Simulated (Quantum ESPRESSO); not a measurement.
## HfS2 (P-3m1): potentials for phonons

Wanted: the same phonon run on HfS2 (P-3m1) at several levels.

Method: DFT LDA, scalar-relativistic, plane waves, PseudoDojo norm-conserving pseudopotentials, in Quantum ESPRESSO 7.5.

**Measured values to reproduce.**

“Stress-Tuned Optical Transitions in Layered 1T-MX2 (M=Hf, Zr, Sn; X=S, Se) Crystals” (2022, pmc:9565717) quotes from earlier work for HfS2, 1T layered (bulk crystal): lattice constant a (a, quoted experimental value) 3.63 Å [Literature value; measurement temperature not stated.]; lattice constant c (c, quoted experimental value) 5.86 Å [Literature value; measurement temperature not stated.].

“Stress-Tuned Optical Transitions in Layered 1T-MX2 (M= Hf, Zr, Sn; X= S, Se) Crystals” (2022, arxiv:2210.12074) quotes from earlier work for HfS2, 1T octahedral layered (bulk crystal): band gap (fundamental indirect gap, quoted from earlier experiment) 1.96 eV [Literature value; other experiments cited in the same table give 1.80 and 1.87 eV.].

For HfS2, 1T (CVT-grown single crystal with iodine transport agent, 300 K), “The effect of temperature and excitation energy on Raman scattering in bulk HfS2” (2022, arxiv:2212.05924) gives, by Raman scattering, 1.96 eV excitation: Raman mode (Eg (in-plane) at Gamma) 260.8 cm⁻¹; Raman mode (A1g (out-of-plane) at Gamma) 337.4 cm⁻¹.

### 1. Starting point

The structure is trigonal, space group P-3m1 (No. 164). The conventional cell has a = 3.640 Å, b = 3.640 Å, c = 6.056 Å, α = 90.00°, β = 90.00°, γ = 120.00°. Nearest to Hf lie 6 S at 2.54 Å. Nearest to S lie 3 Hf at 2.54 Å. Farther neighbours and most contacts between anions are not listed.

### 2. A probe with smearing

A cheap run with smearing and empty bands tells whether the crystal has a gap, which decides between fixed occupations and smearing later on.

File probe.in:

```
 &control
    calculation='scf',
    prefix='x',
    outdir='./tmp',
    pseudo_dir='./pseudo',
    tprnfor=.true.,
    tstress=.true.,
    verbosity='high',
 /
 &system
    ibrav=4,
    celldm(1)=6.87796849,
    celldm(3)=1.66376956,
    nat=3,
    ntyp=2,
    ecutwfc=58.0,
    occupations='smearing',
    smearing='gaussian',
    degauss=0.01,
 /
 &electrons
    conv_thr=1.0d-07,
    mixing_beta=0.7,
    electron_maxstep=100,
 /
ATOMIC_SPECIES
 Hf    178.4900  Hf.upf
 S      32.0600  S.upf
ATOMIC_POSITIONS crystal
 Hf     0.000000000   0.000000000   0.000000000
 S      0.666666670   0.333333330   0.763952050
 S      0.333333330   0.666666670   0.236047950
K_POINTS automatic
 6 6 4 0 0 0
```

Launch:

```bash
$ OMP_NUM_THREADS=1 mpirun -n 4 pw.x -nk 4 -in probe.in > probe.out
```

The program printed:

```text
[banners, grids, parts of the stress and lines that vanish by symmetry left out]
Program PWSCF v.7.5
     bravais-lattice index     =            4
     lattice parameter (alat)  =       6.8780  a.u.
[...]
kinetic-energy cutoff     =      58.0000  Ry
     charge density cutoff     =     232.0000  Ry
     scf convergence threshold =      1.0E-07
[...]
Exchange-correlation= SLA  PW   NOGX NOGC
                           (   1   4   0   0   0   0   0)
[...]
12 Sym. Ops., with inversion, found
[...]
(     0          1          0      )
                  (     0          0          1      )
[...]
(  0.0000000  1.0000000  0.0000000 )
                  (  0.0000000  0.0000000  1.0000000 )
[...]
(    -1         -1          0      )
                  (     0          0         -1      )
[...]
(    -1          0          0      )
                  (     0          0          1      )
[...]
( -0.8660254 -0.5000000  0.0000000 )
                  (  0.0000000  0.0000000  1.0000000 )
[...]
number of k points=    24  Gaussian smearing, width (Ry)=  0.0100
[...]
End of self-consistent calculation
[...]
the Fermi energy is     6.9930 ev
!    total energy              =    -157.47631877 Ry
[...]
convergence has been achieved in   8 iterations
[...]
atom    1 type  1   force =     0.00000000    0.00000000    0.00000000
     atom    2 type  2   force =    -0.00000000   -0.00000000    0.01198707
     atom    3 type  2   force =     0.00000000    0.00000000   -0.01198707
[...]
Total force =     0.016952     Total SCF correction =     0.000301
[...]
total   stress  (Ry/bohr**3)                   (kbar)     P=      -45.36
[...]
XML data file, charge density, pseudopotentials, collected wavefunctions

   JOB DONE.
```

Elapsed: 5.2 s, on 4 MPI ranks of Arm Neoverse V2, shared host; 20 s of CPU time.

Numbers from this step:

```
volume per atom   : 23.16 Å³
pressure          : -4.536 GPa
gap on the k-mesh : 1.072 eV
```

A gap of 1.1 eV opens on this mesh, so the crystal is taken as an insulator; the start stands at -4.5 GPa.

### 3. Relaxing the cell and atoms

The relaxation runs at a cutoff a fifth above that of the response, since stress converges more slowly with the basis than frequencies do. Forces and stress are brought to rest with tight thresholds.

File relax.in:

```
 &control
    calculation='vc-relax',
    prefix='x',
    outdir='./tmp',
    pseudo_dir='./pseudo',
    tprnfor=.true.,
    tstress=.true.,
    forc_conv_thr=2.0d-05,
    etot_conv_thr=1.0d-07,
    nstep=40,
 /
 &system
    ibrav=4,
    celldm(1)=6.87796849,
    celldm(3)=1.66376956,
    nat=3,
    ntyp=2,
    ecutwfc=70,
    occupations='fixed',
    nbnd=14,
 /
 &electrons
    conv_thr=1.0d-11,
    mixing_beta=0.7,
    electron_maxstep=100,
 /
 &ions
 /
 &cell
    press_conv_thr=0.2,
 /
ATOMIC_SPECIES
 Hf    178.4900  Hf.upf
 S      32.0600  S.upf
ATOMIC_POSITIONS crystal
 Hf     0.000000000   0.000000000   0.000000000
 S      0.666666670   0.333333330   0.763952050
 S      0.333333330   0.666666670   0.236047950
K_POINTS automatic
 9 9 6 0 0 0
```

Launch:

```bash
$ OMP_NUM_THREADS=1 mpirun -n 4 pw.x -nk 4 -in relax.in > relax.out
```

The program printed:

```text
[banners, grids, parts of the stress and lines that vanish by symmetry left out]
[banner, memory and clock lines left out]
Program PWSCF v.7.5

[...]
kinetic-energy cutoff     =      70.0000  Ry
     charge density cutoff     =     280.0000  Ry
     scf convergence threshold =      1.0E-11
[...]
energy convergence thresh.=      1.0E-07
     force convergence thresh. =      2.0E-05
     press convergence thresh. =      2.0E-01
     Exchange-correlation= SLA  PW   NOGX NOGC
                           (   1   4   0   0   0   0   0)
[...]
12 Sym. Ops., with inversion, found
[...]
number of k points=    62
[...]
End of self-consistent calculation
[...]
highest occupied, lowest unoccupied level (ev):     6.4794    7.5530
!    total energy              =    -157.47718056 Ry
[...]
convergence has been achieved in  14 iterations
[...]
atom    1 type  1   force =     0.00000000    0.00000000    0.00000000
     atom    2 type  2   force =    -0.00000000   -0.00000000    0.01172323
     atom    3 type  2   force =     0.00000000    0.00000000   -0.01172323
     Total force =     0.016579     Total SCF correction =     0.000002
[...]
total   stress  (Ry/bohr**3)                   (kbar)     P=      -46.07
[...]
number of bfgs steps    =   0
[...]
CELL_PARAMETERS (alat=  6.87796849)
[...]
ATOMIC_POSITIONS (crystal)
Hf               0.0000000000        0.0000000000        0.0000000000
S                0.6666666700        0.3333333300        0.7649765072
S                0.3333333300        0.6666666700        0.2350234928
[...]
New effective cutoffs (rho, wfc):  284.66   71.25
[...]
End of self-consistent calculation
[...]
highest occupied, lowest unoccupied level (ev):     6.7592    7.8209
!    total energy              =    -157.47991745 Ry
[...]
convergence has been achieved in  12 iterations
[...]
atom    1 type  1   force =     0.00000000    0.00000000    0.00000000
     atom    2 type  2   force =    -0.00000000   -0.00000000   -0.00171726
     atom    3 type  2   force =     0.00000000    0.00000000    0.00171726
     Total force =     0.002429     Total SCF correction =     0.000007
[...]
total   stress  (Ry/bohr**3)                   (kbar)     P=      -20.84
[...]
number of bfgs steps    =   1
[...]
CELL_PARAMETERS (alat=  6.87796849)
[...]
ATOMIC_POSITIONS (crystal)
Hf               0.0000000000        0.0000000000        0.0000000000
[...]
New effective cutoffs (rho, wfc):  289.33   72.42
[...]
End of self-consistent calculation
[...]
highest occupied, lowest unoccupied level (ev):     7.0250    8.0335
!    total energy              =    -157.48073256 Ry
[...]
convergence has been achieved in  12 iterations
[...]
atom    1 type  1   force =    -0.00000000   -0.00000000   -0.00000000
     atom    2 type  2   force =     0.00000000    0.00000000   -0.01055148
     atom    3 type  2   force =     0.00000000    0.00000000    0.01055148
     Total force =     0.014922     Total SCF correction =     0.000002
[...]
total   stress  (Ry/bohr**3)                   (kbar)     P=       -0.97
[...]
number of bfgs steps    =   2
[...]
CELL_PARAMETERS (alat=  6.87796849)
[...]
ATOMIC_POSITIONS (crystal)
[...]
number of bfgs steps    =  10
[...]
highest occupied, lowest unoccupied level (ev):     8.3904    8.9933
!    total energy              =    -157.48292717 Ry
[...]
convergence has been achieved in  10 iterations
[...]
Total force =     0.004420     Total SCF correction =     0.000001
[...]
total   stress  (Ry/bohr**3)                   (kbar)     P=       -0.94
[...]
number of bfgs steps    =  11
[...]
highest occupied, lowest unoccupied level (ev):     8.3180    8.9522
!    total energy              =    -157.48298009 Ry
[...]
convergence has been achieved in   8 iterations
[...]
Total force =     0.002044     Total SCF correction =     0.000004
[...]
total   stress  (Ry/bohr**3)                   (kbar)     P=       -1.08
[...]
number of bfgs steps    =  12
[...]
New effective cutoffs (rho, wfc):  317.14   79.58
[...]
highest occupied, lowest unoccupied level (ev):     8.2773    8.9311
!    total energy              =    -157.48298956 Ry
[...]
convergence has been achieved in  10 iterations
[...]
atom    2 type  2   force =    -0.00000000   -0.00000000    0.00012045
     atom    3 type  2   force =     0.00000000    0.00000000   -0.00012045
     Total force =     0.000170     Total SCF correction =     0.000004
[...]
total   stress  (Ry/bohr**3)                   (kbar)     P=       -0.24
[...]
number of bfgs steps    =  13
[...]
CELL_PARAMETERS (alat=  6.87796849)
[...]
ATOMIC_POSITIONS (crystal)
[...]
New effective cutoffs (rho, wfc):  317.11   79.58
[...]
End of self-consistent calculation
[...]
highest occupied, lowest unoccupied level (ev):     8.2776    8.9318
!    total energy              =    -157.48298964 Ry
[...]
convergence has been achieved in   8 iterations
[...]
atom    1 type  1   force =     0.00000000    0.00000000    0.00000000
     atom    2 type  2   force =    -0.00000000   -0.00000000    0.00001040
     atom    3 type  2   force =     0.00000000    0.00000000   -0.00001040
     Total force =     0.000015     Total SCF correction =     0.000001
[...]
total   stress  (Ry/bohr**3)                   (kbar)     P=       -0.04
[...]
bfgs converged in  15 scf cycles and  14 bfgs steps
[...]
End of BFGS Geometry Optimization
     Final enthalpy           =    -157.4829896443 Ry
     File ./tmp/x.bfgs deleted, as requested
[...]
CELL_PARAMETERS (alat=  6.87796849)
[...]
ATOMIC_POSITIONS (crystal)
[...]
S                0.6666666700        0.3333333300        0.7459756899
S                0.3333333300        0.6666666700        0.2540243101
[...]
Final scf calculation at the relaxed structure.
[...]
kinetic-energy cutoff     =      70.0000  Ry
     charge density cutoff     =     280.0000  Ry
     scf convergence threshold =      6.0E-13
[...]
press convergence thresh. =      2.0E-01
     Exchange-correlation= SLA  PW   NOGX NOGC
                           (   1   4   0   0   0   0   0)
[...]
12 Sym. Ops., with inversion, found
[...]
number of k points=    62
[...]
c_bands:  1 eigenvalues not converged
     c_bands:  1 eigenvalues not converged
[...]
End of self-consistent calculation
[...]
highest occupied, lowest unoccupied level (ev):     8.2776    8.9318
!    total energy              =    -157.48297841 Ry
[...]
convergence has been achieved in  18 iterations
[...]
atom    1 type  1   force =     0.00000000   -0.00000000   -0.00000000
     atom    2 type  2   force =    -0.00000000   -0.00000000    0.00001000
     atom    3 type  2   force =     0.00000000    0.00000000   -0.00001000
     Total force =     0.000014     Total SCF correction =     0.000001
[...]
total   stress  (Ry/bohr**3)                   (kbar)     P=       -0.06
[...]
XML data file, charge density, pseudopotentials, collected wavefunctions
```

Elapsed: 4.4 min, on 4 MPI ranks; 17 min of CPU time.

The steps of the relaxation:

```csv
step,energy less that of the first step (eV),largest force (eV/Å),volume (Å³)
1,0.0000,0.3014,69.47
2,-0.0372,0.0442,67.85
3,-0.0483,0.2713,66.51
4,-0.0518,0.2588,66.14
5,-0.0557,0.2027,65.80
6,-0.0594,0.1118,65.35
7,-0.0617,0.0175,64.82
8,-0.0637,0.0281,64.41
9,-0.0669,0.0672,63.82
10,-0.0714,0.0961,63.04
11,-0.0762,0.1090,62.00
12,-0.0782,0.0804,61.54
13,-0.0789,0.0372,61.80
14,-0.0790,0.0031,61.92
15,-0.0790,0.0003,61.92
16,-0.0789,0.0003,61.92
```

```
conventional cell, symmetrised  before  after   change
                         a (Å)   3.640  3.549   -2.5 %
                         b (Å)   3.640  3.549   -2.5 %
                         c (Å)   6.056  5.675   -6.3 %
              volume (Å³/atom)   23.16  20.64  -10.9 %
```

The atoms that moved most (Å, as changes of fractional coordinates times the final cell):

| atom | dx | dy | dz | length |
| --- | --- | --- | --- | --- |
| S2 | 0.000 | 0.000 | -0.102 | 0.102 |
| S3 | 0.000 | 0.000 | 0.102 | 0.102 |

The relaxed structure:

```cif
data_structure
_symmetry_space_group_name_H-M 'P 1'
_symmetry_Int_Tables_number 1
_cell_length_a 3.5494
_cell_length_b 3.5494
_cell_length_c 5.6751
_cell_angle_alpha 90.000
_cell_angle_beta 90.000
_cell_angle_gamma 120.000
_cell_volume 61.92
loop_
_atom_site_label
_atom_site_type_symbol
_atom_site_fract_x
_atom_site_fract_y
_atom_site_fract_z
_atom_site_occupancy
Hf1 Hf 0.00000 0.00000 0.00000 1
S2 S 0.66667 0.33333 0.74598 1
S3 S 0.33333 0.66667 0.25402 1
```

The last row of the table of steps is pw.x's closing run on a basis chosen anew for the final cell, so its energy can jump.

Read from the output:

```yaml
volume_per_atom: 20.64 Å³
pressure: -0.005333 GPa
gap_on_the_k_mesh: 0.6542 eV
```

The volume changes by -10.9 % from the cell with which this run began.

### 4. Self-consistent run for the response

The response is built on this ground state, so it is converged far tighter than an energy would need. With a gap, occupations are fixed, which also allows the response to an electric field.

File scf.in:

```
 &control
    calculation='scf',
    prefix='x',
    outdir='./tmp',
    pseudo_dir='./pseudo',
    tprnfor=.true.,
    tstress=.true.,
 /
 &system
    ibrav=4,
    celldm(1)=6.7074101,
    celldm(3)=1.59889783,
    nat=3,
    ntyp=2,
    ecutwfc=58.0,
    occupations='fixed',
    nbnd=14,
 /
 &electrons
    conv_thr=1.0d-12,
    mixing_beta=0.7,
    electron_maxstep=100,
 /
ATOMIC_SPECIES
 Hf    178.4900  Hf.upf
 S      32.0600  S.upf
ATOMIC_POSITIONS crystal
 Hf     0.000000000   0.000000000   0.000000000
 S      0.666666667   0.333333333   0.745975690
 S      0.333333333   0.666666667   0.254024310
K_POINTS automatic
 9 9 6 0 0 0
```

Launch:

```bash
$ OMP_NUM_THREADS=1 mpirun -n 4 pw.x -nk 4 -in scf.in > scf.out
```

The program printed:

```text
[banners, grids, parts of the stress and lines that vanish by symmetry left out]
[banner, memory and clock lines left out]
Program PWSCF v.7.5

[...]
kinetic-energy cutoff     =      58.0000  Ry
     charge density cutoff     =     232.0000  Ry
     scf convergence threshold =      1.0E-12
[...]
Exchange-correlation= SLA  PW   NOGX NOGC
                           (   1   4   0   0   0   0   0)
[...]
12 Sym. Ops., with inversion, found
[...]
number of k points=    62
[...]
End of self-consistent calculation
[...]
highest occupied, lowest unoccupied level (ev):     8.2777    8.9318
!    total energy              =    -157.48293537 Ry
[...]
convergence has been achieved in  16 iterations
[...]
atom    1 type  1   force =     0.00000000   -0.00000000    0.00000000
     atom    2 type  2   force =     0.00000000    0.00000000    0.00000617
     atom    3 type  2   force =    -0.00000000    0.00000000   -0.00000617
     Total force =     0.000009     Total SCF correction =     0.000002
[...]
total   stress  (Ry/bohr**3)                   (kbar)     P=       -0.08
[...]
XML data file, charge density, pseudopotentials, collected wavefunctions
```

The job ended after 19 s (4 MPI ranks; 77 s of CPU time).

This step gave:

| Quantity | Value |
| --- | --- |
| pressure | -0.007667 GPa |
| gap on the k-mesh | 0.6541 eV |

The cell stands at -0.0077 GPa, close enough for phonons.

(Part 1 of 3 ends here.)

[Host names and launcher messages were left out of these logs when they were recorded.]

[Logs are printed without paths, hosts, clocks, repeated set-up lines and the standing remarks that a program may print on its own settings, such as how far it seeks lower states.]

[Hosts, paths, dates, database ids (printed as entryN), source tags and the programs' standing remarks are cut or masked in the printed files.]
